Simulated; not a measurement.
In doubt: one-shot GW on d or f shells is unsure, so the values of those runs are not to be relied on.

Two G0W0 runs on Cs2AgBiBr6 (Fm-3m).

Symmetry: Fm-3m, No. 225, cubic system. Conventional cell: a = 11.232 Å, b = 11.232 Å, c = 11.232 Å, α = 90.00°, β = 90.00°, γ = 90.00°. Cs has 12 Br at 3.97 Å nearest. Nearest to Ag lie 6 Br at 2.80 Å. Nearest to Bi lie 6 Br at 2.81 Å. Br has 1 Ag at 2.80 Å and 1 Bi at 2.81 Å and 4 Cs at 3.97 Å nearest. Farther neighbours and most contacts between anions are not listed.

```
Cs Ag Bi Br
1.0
     0.00000    5.61610    5.61610
     5.61610    0.00000    5.61610
     5.61610    5.61610    0.00000
Cs Ag Bi Br
2 1 1 6
Cartesian
  2.8081 2.8081 2.8081
  8.4242 8.4242 8.4242
  5.6161 5.6161 5.6161
  0.0000 0.0000 0.0000
  5.6161 2.8142 5.6161
  8.4180 5.6161 5.6161
  5.6161 8.4180 5.6161
  2.8142 5.6161 5.6161
  5.6161 5.6161 2.8142
  5.6161 5.6161 8.4180
```

The cell and positions come from the Crystallography Open Database and are kept as given unless a step says otherwise. Spin-orbit coupling is left out unless a run names it. PAW set soft_2, made with PBE.

The first (start PBE, 2×2×2 mesh, 1057 empty bands, screening to 120 eV; 1 × NVIDIA H100 80GB HBM3 (shared by 6 runs) with 3 threads of AMD EPYC 7R13 (Zen 3), shared host) gave, on its mesh: starting gap 1.23 eV, G0W0 gap 2.22 eV, RPA ε∞ (mean) 5.81, 13 s.

The second gave: starting gap 1.23 eV, G0W0 gap 2.26 eV, RPA ε∞ (mean) 5.88, 9.6 s.

**Question.** What was changed in the input? Choose among start, files, mesh, bands and cutoff, frequency model or another key.

Changed: empty bands from 1057 to 173 and screening cutoff (eV) from 120.0 to 36. The starting gap stayed, which rules out the functional and points to the GW step. Other changes could give like numbers; this is the one that was made.

Limits: not at the basis limit; d shell near the gap, gap tends to lie low; no spin-orbit coupling; coarse k mesh.

[Paths, hosts, dates, memory and timing lines, banners, echoed tables and standing remarks are left out of the program output.]

[Logs are printed without paths, hosts, clocks, repeated set-up lines and the standing remarks that a program may print on its own settings, such as how far it seeks lower states.]

[Runs of the session that timed out or met a known fault of the program may be left out.]

[Cells called generated may have been cut or substituted from an entry of the Crystallography Open Database or the Materials Project.]

[Hosts, paths, dates, database ids (printed as entryN), source tags and the programs' standing remarks are cut or masked in the printed files.]
